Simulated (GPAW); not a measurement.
# Angle-resolved view of bilayer T-SnBr2, part 2 of 4

Wanted: the bands by layer, the work function or ionisation potential, and valence spectra of bilayer T-SnBr2. Spin–orbit coupling is left out of the bands unless a step names it.

GPAW 26.7.0; DFT, PBEsol, PAW datasets of GPAW, plane waves, scalar-relativistic.

So far, gap on the k-mesh (eV): step 2 (the crystal that the slab is cut from) 1.82.

## 3. Relaxing the atoms

System of this step: SnBr2. The cell holds 6 atoms: 4 Br and 2 Sn. Its edges and angles: a = 4.330 Å, b = 4.330 Å, c = 24.906 Å, α = 90.0°, β = 90.0°, γ = 120.0°. It derives from SnBr2. How the cell was made: sheets cut from a layered crystal; 2 sheets. Regions: L1, 1 atom (1 Br); L2, 1 atom (1 Sn); L3, 1 atom (1 Br); rest, 3 atoms (2 Br and 1 Sn). Vacuum lies along c.

Levels and vacuum steps follow bond lengths, so the atoms are relaxed first.

run.py reads:

```python
import json
import numpy as np
from ase import Atoms
from ase.parallel import paropen
from gpaw import GPAW, PW, FermiDirac, Mixer, MixerDif, setup_paths
from ase.constraints import FixAtoms
from ase.optimize import BFGS

setup_paths.insert(0, '.')
atoms = Atoms(['Br', 'Sn', 'Br', 'Br', 'Sn', 'Br'],
              cell=[[4.32981, 0.0, 0.0], [-2.164905, 3.749725, 0.0], [0.0, 0.0, 24.905507]],
              scaled_positions=[[0.333333, 0.666667, 0.698862], [0.0, 0.0, 0.631696], [0.666667, 0.333333, 0.56453], [0.333333, 0.666667, 0.43547], [0.0, 0.0, 0.368304], [0.666667, 0.333333, 0.301138]],
              pbc=(True, True, True))
params = dict(mode=PW(420),
              xc='PBEsol',
              kpts={'size': (6, 6, 1), 'gamma': True},
              occupations=FermiDirac(0.02),
              nbands=-8,
              maxiter=200,
              txt='gs.txt',
              mixer=Mixer(0.05, 8, 80))
atoms.calc = calc = GPAW(**params)
opt = BFGS(atoms, trajectory='relax.traj', logfile='relax.log')
done = opt.run(fmax=0.03, steps=45)
atoms.get_potential_energy()
ef = calc.get_fermi_level()
nk, ns = len(calc.get_ibz_k_points()), calc.get_number_of_spins()
out = dict(free=atoms.get_potential_energy(force_consistent=True), ef=ef, nel=calc.get_number_of_electrons(), cell=atoms.cell[:], frac=atoms.get_scaled_positions(wrap=False),
           eig=[[calc.get_eigenvalues(k, s) for k in range(nk)] for s in range(ns)], forces=atoms.get_forces(apply_constraint=False), done=bool(done))
out['v'] = calc.get_electrostatic_potential().mean(axis=(0, 1))
with paropen('out.json', 'w') as f:
    json.dump(out, f, default=lambda a: a.tolist())
```

Run with:

```bash
gpaw-setup -f PBEsol Br > setup.log
gpaw-setup -f PBEsol Sn > setup.log
OMP_NUM_THREADS=1 mpirun -n 4 gpaw python run.py > run.log
```

Numbers of over 12 decimals in the logs are rounded to 6 here.

Output:

```text
__  _  _
 | _ |_)|_||  |
 |__||  | ||/\| - 26.7.0

units:  Angstrom and eV
cores:  4
OpenMP: True

Versions:

Paths:

Git-hashes:

OMP_NUM_THREADS: 1

Environment variables:
  GPAW_CPUPY:          False
  GPAW_DEBUG:          False
  GPAW_MPI_BACKEND:    cgpaw
  GPAW_MPI_OPTIONS:    None
  GPAW_NO_C_EXTENSION: False
  GPAW_NO_GPU_MPI:     False
  GPAW_TRACE:          False
  GPAW_USE_GPUS:       False

Input parameters:
  mode=PW(ecut=420.0),
  kpts=MonkhorstPack(size=(6, 6, 1), gamma=True),
  maxiter=200,
  mixer=Pulay(name='pulay', nmaxold=8, beta=0.05, weight=80, sigma=0.015, g_ss=None),
  nbands=-8,
  occupations=Occupations(name='fermi-dirac', width=0.02, fixmagmom=False),
  xc=XC(name='PBEsol')

Diagonalizing LCAO Hamiltonian
Converting LCAO to pw mode

         Br

       Sn

             Br

         Br

       Sn

             Br

Atoms  # Å, Bohr magnetons
|   | symbol |         x |        y |         z |    initial magnetic moments |
|---|--------|-----------|----------|-----------|-----------------------------|
| 0 |     Br | -0.000002 | 2.499818 | 17.405512 | ( 0.0000,  0.0000,  0.0000) |
| 1 |     Sn |  0.000000 | 0.000000 | 15.732709 | ( 0.0000,  0.0000,  0.0000) |
| 2 |     Br |  2.164907 | 1.249907 | 14.059906 | ( 0.0000,  0.0000,  0.0000) |
| 3 |     Br | -0.000002 | 2.499818 | 10.845601 | ( 0.0000,  0.0000,  0.0000) |
| 4 |     Sn |  0.000000 | 0.000000 |  9.172798 | ( 0.0000,  0.0000,  0.0000) |
| 5 |     Br |  2.164907 | 1.249907 |  7.499995 | ( 0.0000,  0.0000,  0.0000) |

Unit cell  # Å
| periodic |         x |        y |         z |   lengths |     angles |
|----------|-----------|----------|-----------|-----------|------------|
|      yes |  4.329810 | 0.000000 |  0.000000 |  4.329810 |  90.000000 |
|      yes | -2.164905 | 3.749725 |  0.000000 |  4.329810 |  90.000000 |
|      yes |  0.000000 | 0.000000 | 24.905507 | 24.905507 | 120.000003 |

Number of symmetries: 2
Symmetry operations  # r_c * U_cc + t_c -> r_c
|   | kind |            matrix            |
|---|------|------------------------------|
| 0 |  E   |  1, 0, 0,  0, 1, 0,  0, 0, 1 |
| 1 |  i   | -1, 0, 0,  0,-1, 0,  0, 0,-1 |

BZ-sampling:
  Number of BZ points: 36
  Number of IBZ points: 20

  Monkhorst-Pack size: [6, 6, 1]
  Monkhorst-Pack shift: [0.083333, 0.083333, 0.0]

K-points  # in reciprocal-cell coordinates
|     |                                coordinates |     weight |
|-----|--------------------------------------------|------------|
|   0 | (  0.00000000,   0.00000000,   0.00000000) | 0.02777778 |
|   1 | (  0.00000000,   0.16666667,   0.00000000) | 0.05555556 |
|   2 | (  0.00000000,   0.33333333,   0.00000000) | 0.05555556 |
|   3 | (  0.00000000,   0.50000000,   0.00000000) | 0.02777778 |
|   4 | (  0.16666667,  -0.33333333,   0.00000000) | 0.05555556 |
|   5 | (  0.16666667,  -0.16666667,   0.00000000) | 0.05555556 |
|   6 | (  0.16666667,   0.00000000,   0.00000000) | 0.05555556 |
|   7 | (  0.16666667,   0.16666667,   0.00000000) | 0.05555556 |
|   8 | (  0.16666667,   0.33333333,   0.00000000) | 0.05555556 |
|   9 | (  0.16666667,   0.50000000,   0.00000000) | 0.05555556 |
| ... |                                            |            |
|  19 | (  0.50000000,   0.50000000,   0.00000000) | 0.02777778 |

Plane wave coefficients: 7937
Cutoff: 420.0 eV

Spin-components: 1 (collinear spins)
Bands:           36
Projectors:      32
Spin-degeneracy: 2
Datatype:        complex128

  Storage: CPU
  Wave functions: 91_434_240 bytes (22_858_560 per core)
  Projectors: 66_035_840 bytes (16_508_960 per core)

Parallelization:
  kpt:    4
  domain: 1
  band:   1

Density:
  Valence electrons: 56.0
  Components: 1
  Grid points: [ 21  21 120]
  Charge: 0.0  # |e|

Potential:
  Grid points: [ 21  21 120]

species:
  Br:
    name:    Bromine
    Z:       35.0
    valence: 7
    core:    28
    charge:  0.0  # [|e|]
    compensation charges:
      type: gauss
      rc: 0.35  # [Å]
      lmax: 2
    cutoffs:
      filter: 1.98  # [Å]
      core: 2.38  # [Å]
    projectors
    | kind |    occ | energy [eV] | rcut [Å] |
    |------|--------|-------------|----------|
    |   4s |  2.000 |     -20.120 |    1.111 |
    |   4p |  5.000 |      -7.856 |    1.111 |
    |    s |        |       7.091 |    1.111 |
    |    p |        |      19.355 |    1.111 |
    |    d |        |       0.000 |    1.111 |

    Using partial waves for Br as LCAO basis

  Sn:
    name:    Tin
    Z:       50.0
    valence: 14
    core:    36
    charge:  0.0  # [|e|]
    compensation charges:
      type: gauss
      rc: 0.38  # [Å]
      lmax: 2
    cutoffs:
      filter: 2.23  # [Å]
      core: 2.35  # [Å]
    projectors
    | kind |    occ | energy [eV] | rcut [Å] |
    |------|--------|-------------|----------|
    |   5s |  2.000 |     -10.584 |    1.201 |
    |   5p |  2.000 |      -3.711 |    1.270 |
    |   4d | 10.000 |     -25.798 |    1.185 |
    |    s |        |      16.628 |    1.201 |
    |    p |        |      23.501 |    1.270 |
    |    d |        |       1.413 |    1.185 |

    Using partial waves for Sn as LCAO basis

Reference energy: -619293.232946  # eV

eigensolver:
  PPCG
  Converge bands: occupied
  niter=2

density mixing:
  Pulay-Mixer
  Linear mixing parameters: 0.05
  Old densities: 8
  Fourier metric: weight=80, sigma=0.015

occupation numbers:
  Fermi-Dirac:
    width: 0.0200  # eV

poisson solver:
  ecut: 3360.0  # eV

xc functional:
  name: PBEsol with 2 nearest neighbor stencil

Initialization done in: 1.591 s

convergence criteria:
- Maximum [total energy] change in last 3 cyles: 0.0005 eV / valence electron
- Maximum integral of absolute [dens]ity change: 0.0001 electrons / valence electron
- Maximum integral of absolute [eigenst]ate change: 4e-08 eV^2 / valence electron
maximum number of iterations: 200

SCF iterations
|iter     |     time |      energy | eigst |  dens |
|---------|----------|-------------|-------|-------|
|iter:   1|       0s |  -20.925530 | -0.20 |       |
|iter:   2|       2s |  -20.801264 | -1.94 | -1.32 |
|iter:   3|       5s |  -20.427788 | -2.05 | -1.38 |
|iter:   4|       8s |  -20.425102 | -2.31 | -1.66 |
|iter:   5|      11s |  -20.405883c| -2.68 | -1.76 |
|iter:   6|      14s |  -20.402553c| -4.61 | -2.07 |
|iter:   7|      17s |  -20.399976c| -4.26 | -2.11 |
|iter:   8|      20s |  -20.391919c| -3.21 | -2.26 |
|iter:   9|      23s |  -20.392160c| -4.99 | -2.74 |
|iter:  10|      25s |  -20.391152c| -4.77 | -2.73 |
|iter:  11|      28s |  -20.390993c| -5.65 | -3.09 |
|iter:  12|      31s |  -20.390994c| -6.88 | -3.85 |
[...]
Gap: 1.957 eV
Transition (v -> c):
  (s=0, k=14, n=27, [0.33, 0.33, 0.00]) -> (s=0, k=0, n=28, [0.00, 0.00, 0.00])
Direct/indirect transitions are different
Direct gap: 2.283 eV
Transition at: (s=0, k=0, n=27, [0.00, 0.00, 0.00])

Forces  # eV/Ang
|        x |        y |        z |
|----------|----------|----------|
|  0.00001 | -0.00000 | -0.14228 |  # Br   0
| -0.00000 |  0.00000 |  0.00538 |  # Sn   1
| -0.00001 |  0.00000 |  0.13665 |  # Br   2
|  0.00001 | -0.00000 | -0.13665 |  # Br   3
|  0.00000 | -0.00000 | -0.00538 |  # Sn   4
| -0.00001 |  0.00000 |  0.14228 |  # Br   5

Force computation time: 0.329  # s

         Br

       Sn
             Br

         Br

       Sn

             Br

Atoms  # Å, Bohr magnetons
|   | symbol |         x |         y |         z |    initial magnetic moments |
|---|--------|-----------|-----------|-----------|-----------------------------|
| 0 |     Br | -0.000001 |  2.499817 | 17.373726 | ( 0.0000,  0.0000,  0.0000) |
| 1 |     Sn | -0.000000 |  0.000001 | 15.733939 | ( 0.0000,  0.0000,  0.0000) |
| 2 |     Br |  2.164906 |  1.249907 | 14.090432 | ( 0.0000,  0.0000,  0.0000) |
| 3 |     Br | -0.000001 |  2.499818 | 10.815075 | ( 0.0000,  0.0000,  0.0000) |
| 4 |     Sn |  0.000000 | -0.000001 |  9.171568 | ( 0.0000,  0.0000,  0.0000) |
| 5 |     Br |  2.164906 |  1.249908 |  7.531781 | ( 0.0000,  0.0000,  0.0000) |

Unit cell  # Å
| periodic |         x |        y |         z |   lengths |     angles |
|----------|-----------|----------|-----------|-----------|------------|
|      yes |  4.329810 | 0.000000 |  0.000000 |  4.329810 |  90.000000 |
|      yes | -2.164905 | 3.749725 |  0.000000 |  4.329810 |  90.000000 |
|      yes |  0.000000 | 0.000000 | 24.905507 | 24.905507 | 120.000003 |

Initialization done in: 0.547 s

convergence criteria:
- Maximum [total energy] change in last 3 cyles: 0.0005 eV / valence electron
- Maximum integral of absolute [dens]ity change: 0.0001 electrons / valence electron
- Maximum integral of absolute [eigenst]ate change: 4e-08 eV^2 / valence electron
maximum number of iterations: 200

SCF iterations
|iter     |     time |      energy | eigst |  dens |
|---------|----------|-------------|-------|-------|
|iter:   1|      58s |  -20.431204 | -2.88 |       |
|iter:   2|      61s |  -20.420300 | -4.21 | -2.29 |
|iter:   3|      64s |  -20.408998c| -3.70 | -2.42 |
|iter:   4|      67s |  -20.403684c| -4.09 | -2.67 |
|iter:   5|      70s |  -20.403102c| -4.82 | -3.08 |
|iter:   6|      73s |  -20.402515c| -4.86 | -3.02 |
|iter:   7|      76s |  -20.402484c| -6.68 | -3.26 |
|iter:   8|      79s |  -20.402425c| -6.12 | -3.36 |
|iter:   9|      82s |  -20.402424c| -7.87c| -3.90 |
|iter:  10|      84s |  -20.402421c| -7.21 | -3.98 |
|iter:  11|      86s |  -20.402421c| -8.24c| -4.75c|

Converged in 11 steps
SCF loop duration: 29.954 s (2.723 s/step)
Energy contributions relative to reference atoms: (reference = -619293.232946)

Energy contributions:
  Kinetic:          30.086467
  Coulomb:         -32.463783
  Zero:             -0.032772
  External:          0.000000
  Xc:              -17.992333
  Entropy:          -0.000000
  Spinorbit:         0.000000
  ----------------------------
  Free energy:     -20.402421
  Extrapolated:    -20.402421

dipole moment: (-0.000048, -0.000083, -0.000553)  # |e|*Ang

Fermi level: -0.940
Eigenvalues  # (at kpt = [0.000, 0.000, 0.000])
| band index |      eig [eV] | occ [0-2] |
|------------|---------------|-----------|
[...]
|        ... |               |           |
[...]
Gap: 1.886 eV
Transition (v -> c):
  (s=0, k=14, n=27, [0.33, 0.33, 0.00]) -> (s=0, k=0, n=28, [0.00, 0.00, 0.00])
Direct/indirect transitions are different
Direct gap: 2.288 eV
Transition at: (s=0, k=0, n=27, [0.00, 0.00, 0.00])

Forces  # eV/Ang
|        x |        y |        z |
|----------|----------|----------|
|  0.00000 | -0.00000 | -0.03350 |  # Br   0
|  0.00000 | -0.00000 | -0.00501 |  # Sn   1
| -0.00000 |  0.00000 |  0.03379 |  # Br   2
|  0.00000 | -0.00000 | -0.03379 |  # Br   3
| -0.00000 |  0.00000 |  0.00501 |  # Sn   4
| -0.00000 |  0.00000 |  0.03350 |  # Br   5

Force computation time: 0.330  # s

         Br

       Sn
             Br

         Br

       Sn

             Br

Atoms  # Å, Bohr magnetons
|   | symbol |         x |         y |         z |    initial magnetic moments |
|---|--------|-----------|-----------|-----------|-----------------------------|
| 0 |     Br | -0.000000 |  2.499817 | 17.364374 | ( 0.0000,  0.0000,  0.0000) |
| 1 |     Sn | -0.000000 |  0.000001 | 15.734175 | ( 0.0000,  0.0000,  0.0000) |
| 2 |     Br |  2.164905 |  1.249908 | 14.099444 | ( 0.0000,  0.0000,  0.0000) |
| 3 |     Br | -0.000000 |  2.499817 | 10.806063 | ( 0.0000,  0.0000,  0.0000) |
| 4 |     Sn |  0.000000 | -0.000001 |  9.171332 | ( 0.0000,  0.0000,  0.0000) |
| 5 |     Br |  2.164905 |  1.249908 |  7.541133 | ( 0.0000,  0.0000,  0.0000) |

Unit cell  # Å
| periodic |         x |        y |         z |   lengths |     angles |
|----------|-----------|----------|-----------|-----------|------------|
|      yes |  4.329810 | 0.000000 |  0.000000 |  4.329810 |  90.000000 |
|      yes | -2.164905 | 3.749725 |  0.000000 |  4.329810 |  90.000000 |
|      yes |  0.000000 | 0.000000 | 24.905507 | 24.905507 | 120.000003 |

Initialization done in: 0.541 s

convergence criteria:
- Maximum [total energy] change in last 3 cyles: 0.0005 eV / valence electron
- Maximum integral of absolute [dens]ity change: 0.0001 electrons / valence electron
- Maximum integral of absolute [eigenst]ate change: 4e-08 eV^2 / valence electron
maximum number of iterations: 200

SCF iterations
|iter     |     time |      energy | eigst |  dens |
|---------|----------|-------------|-------|-------|
|iter:   1|      89s |  -20.405765c| -3.88 |       |
|iter:   2|      92s |  -20.404731c| -5.23 | -2.80 |
|iter:   3|      95s |  -20.403650c| -4.72 | -2.93 |
|iter:   4|      98s |  -20.403133c| -5.09 | -3.17 |
|iter:   5|     101s |  -20.403084c| -6.02 | -3.58 |
|iter:   6|     104s |  -20.403026c| -5.99 | -3.54 |
|iter:   7|     106s |  -20.403022c| -7.52c| -3.76 |
|iter:   8|     109s |  -20.403017c| -7.01 | -3.91 |
|iter:   9|     111s |  -20.403017c| -7.67c| -4.43c|

Converged in 9 steps
SCF loop duration: 24.016 s (2.668 s/step)
Energy contributions relative to reference atoms: (reference = -619293.232946)

Energy contributions:
  Kinetic:          30.846193
  Coulomb:         -33.070159
  Zero:             -0.034967
  External:          0.000000
  Xc:              -18.144083
  Entropy:          -0.000000
  Spinorbit:         0.000000
  ----------------------------
  Free energy:     -20.403017
  Extrapolated:    -20.403017

dipole moment: (-0.000129, -0.000224, -0.001488)  # |e|*Ang

Fermi level: -0.940
Eigenvalues  # (at kpt = [0.000, 0.000, 0.000])
| band index |      eig [eV] | occ [0-2] |
|------------|---------------|-----------|
[...]
|        ... |               |           |
[...]
|         28 |        -0.309 |     0.000 |
|         29 |        -0.196 |     0.000 |
|         30 |         1.280 |     0.000 |
|         31 |         1.280 |     0.000 |
|         32 |         1.338 |     0.000 |
|         33 |         1.338 |     0.000 |
|         34 |         3.629 |     0.000 |
|         35 |         3.759 |     0.000 |

Gap: 1.864 eV
Transition (v -> c):
  (s=0, k=14, n=27, [0.33, 0.33, 0.00]) -> (s=0, k=0, n=28, [0.00, 0.00, 0.00])
Direct/indirect transitions are different
Direct gap: 2.290 eV
Transition at: (s=0, k=0, n=27, [0.00, 0.00, 0.00])

Forces  # eV/Ang
|        x |        y |        z |
|----------|----------|----------|
|  0.00000 | -0.00000 | -0.00592 |  # Br   0
|  0.00000 |  0.00000 | -0.01266 |  # Sn   1
| -0.00000 |  0.00000 |  0.00108 |  # Br   2
|  0.00000 | -0.00000 | -0.00108 |  # Br   3
| -0.00000 | -0.00000 |  0.01266 |  # Sn   4
| -0.00000 |  0.00000 |  0.00592 |  # Br   5

Force computation time: 0.328  # s
```

It took 2 min on 4 MPI ranks of Arm Neoverse V1, shared host.

The steps of the relaxation:

| step | energy less that of the first step (eV) | largest force (eV/Å) |
| --- | --- | --- |
| 1 | 0.0000 | 0.1528 |
| 2 | -0.0012 | 0.1423 |
| 3 | -0.0114 | 0.0338 |
| 4 | -0.0120 | 0.0127 |

The atoms that moved most (Å):

| atom | dx | dy | dz | length |
| --- | --- | --- | --- | --- |
| Br1 | 0.000 | 0.000 | -0.041 | 0.041 |
| Br6 | 0.000 | 0.000 | 0.041 | 0.041 |
| Br4 | 0.000 | 0.000 | -0.040 | 0.040 |
| Br3 | 0.000 | 0.000 | 0.040 | 0.040 |

The relaxed structure:

```xyz
6
Lattice="4.3298 0.0000 0.0000 -2.1649 3.7497 0.0000 0.0000 0.0000 24.9055" Properties=species:S:1:pos:R:3
Br    0.0000    2.4998   17.3644
Sn    0.0000    0.0000   15.7342
Br    2.1649    1.2499   14.0994
Br    0.0000    2.4998   10.8061
Sn    0.0000    0.0000    9.1713
Br    2.1649    1.2499    7.5411
```

This step gave:

| Quantity | Value |
| --- | --- |
| free energy | -20.40 eV |
| Fermi energy | -0.9396 eV |
| gap on the k-mesh | 1.864 eV |
| ionisation potential, upper face | 6.277 eV |
| upper vacuum level less the lowest empty level (Kohn–Sham affinity) | 4.413 eV |
| ionisation potential, lower face | 6.277 eV |

The relaxation ends 2.0 meV an atom lower, with a reported largest force of 0.013 eV/Å.

(Continued in part 3 of 4.)

[Logs are printed without paths, hosts, clocks, repeated set-up lines and the standing remarks that a program may print on its own settings, such as how far it seeks lower states.]

[Hosts, paths, dates, database ids (printed as entryN), source tags and the programs' standing remarks are cut or masked in the printed files.]

[Maps of the electrostatic potential energy from the unnamed code leave out the sawtooth potential of an applied field or a dipole correction, so their vacuum need not be flat; work functions include it.]
